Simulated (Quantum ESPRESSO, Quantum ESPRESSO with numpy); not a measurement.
# InP: |S| of holes against n = N_ionised, fitted and tested on a withheld row

The database entry behind the starting cell differs from later determinations by our own check (0.1 to 0.3 % short, probably kX units), so it need not match the best structure at ambient conditions.

System: InP, 1 In and 1 P in the cell, space group F-43m. Cell as run: a = 4.144, b = 4.144, c = 4.144 Å, angles 60.0, 60.0, 60.0°, 2 atoms. From the study “What limits the mobility in InP”.

Method: DFT LDA, scalar-relativistic, plane waves, GBRV ultrasoft pseudopotentials (Quantum ESPRESSO 7.5). Settings shared by all rows: cutoff 40 Ry, fixed occupations. The continuum model cannot tell whether a carrier traps itself on a few atoms, as holes do in many halides and oxides. Two models stand side by side: the polaron model dresses the carrier and counts polar modes alone, while the relaxation-time model keeps the bare mass and adds acoustic and impurity scattering, so their mobilities need not agree. Hellwarth's formula also reads low where kT is well under the phonon energy, by about 3kT/2ħω. These are closed-form models on parabolic, isotropic bands, good for trends.

Parabolic valleys; elastic rates added, polar scattering with in-scattering (Rode's ladder).

Computed values, one withheld:

```
n = N_ionised (cm⁻³)  |S| of holes (μV/K)
            1.000e15                 1083
            1.000e16                  886
            1.000e17                  694
            1.000e18                  513
            1.000e19                    ?
            1.000e20                  160
```

**Question.** Choose a law, fit it, and give the withheld |S| of holes (n = N_ionised = 1.000e19 cm⁻³).

**Law.** For a non-degenerate semiconductor the Seebeck coefficient moves by (k/e) ln 10 = 198 μV/K for each decade of carriers, a straight line in log10 n. Only rows with |S| over 200 μV/K (a picked bound, near the onset of degeneracy) and past any maximum of |S| are used. In symbols, S = c0 + c1 log10 n, with |S| of holes in μV/K.

**Fit.** Least squares on 4 rows: the means are 16.5 for log10 n and 794 for the value; the sums about the means are Sxx = 5 and Sxy = -951. So c1 = Sxy/Sxx = -190.2 and c0 = 794 − c1 × 16.5 = 3932.3.

| n = N_ionised (cm⁻³) | log10 n | computed | fit | computed − fit |
| --- | --- | --- | --- | --- |
| 1.000e15 | 15 | 1083 | 1079.3 | 3.7 |
| 1.000e16 | 16 | 886 | 889.1 | -3.1 |
| 1.000e17 | 17 | 694 | 698.9 | -4.9 |
| 1.000e18 | 18 | 513 | 508.7 | 4.3 |

The slope is -190 μV/K a decade, 96 % of the non-degenerate 198.

**Prediction.** At n = N_ionised = 1.000e19 cm⁻³, log10 n = 19, so the law predicts 318.5 μV/K. The computed value is 338 μV/K, 19.5 above the prediction (6.1 % of it). The row lies beyond the fitted rows, so this is an extrapolation. The miss is 4.8 times the rms residual of the fit, 4.1.

So the prediction fails: the law follows the fitted rows but not this one.

Wall times in the study that this comes from, which may hold more runs than are used here (LDA, InP, 2 atoms, cutoff 40 Ry), on shared hosts:

| program | run | k-mesh | dense mesh | hardware | runs | wall time |
| --- | --- | --- | --- | --- | --- | --- |
| Quantum ESPRESSO's pw.x | SCF | 6×6×6 | – | 4 MPI ranks of Arm Neoverse V2 | 1 | 2.2 s |
| Quantum ESPRESSO's pw.x | SCF | 10×10×10 | – | 4 MPI ranks of Arm Neoverse V2 | 1 | 5.1 s |
| Quantum ESPRESSO's pw.x | states at fixed density | 20×20×20 | 20×20×20 | 4 MPI ranks of Arm Neoverse V2 | 1 | 22 s |
| Quantum ESPRESSO's pw.x | bands at fixed density | – | – | 4 MPI ranks of Arm Neoverse V2 | 8 | 1.1 to 13 s each |
| Quantum ESPRESSO's pw.x | SCF | 8×8×8 | – | 4 MPI ranks of Arm Neoverse V2 | 4 | 3.5 to 5.2 s each |
| Quantum ESPRESSO's pw.x | relaxation of atoms | 8×8×8 | – | 4 MPI ranks of Arm Neoverse V2 | 2 | 18 s each |
| Quantum ESPRESSO's ph.x | phonons by linear response | 10×10×10 | – | 4 MPI ranks of Arm Neoverse V2 | 1 | 66 s |
| Quantum ESPRESSO's dynmat.x | zone-centre modes, IR and Raman | 10×10×10 | – | 1 thread of Arm Neoverse V2 | 2 | 0.47 s each |

Each time is that of one step. Some steps read the files of earlier runs, which need not all be listed here.

[Launcher and loader lines and one remark on files are left out of these logs.]

[Logs are printed without paths, hosts, clocks, repeated set-up lines and the standing remarks that a program may print on its own settings, such as how far it seeks lower states.]

[Hosts, paths, dates, database ids (printed as entryN), source tags and the programs' standing remarks are cut or masked in the printed files.]
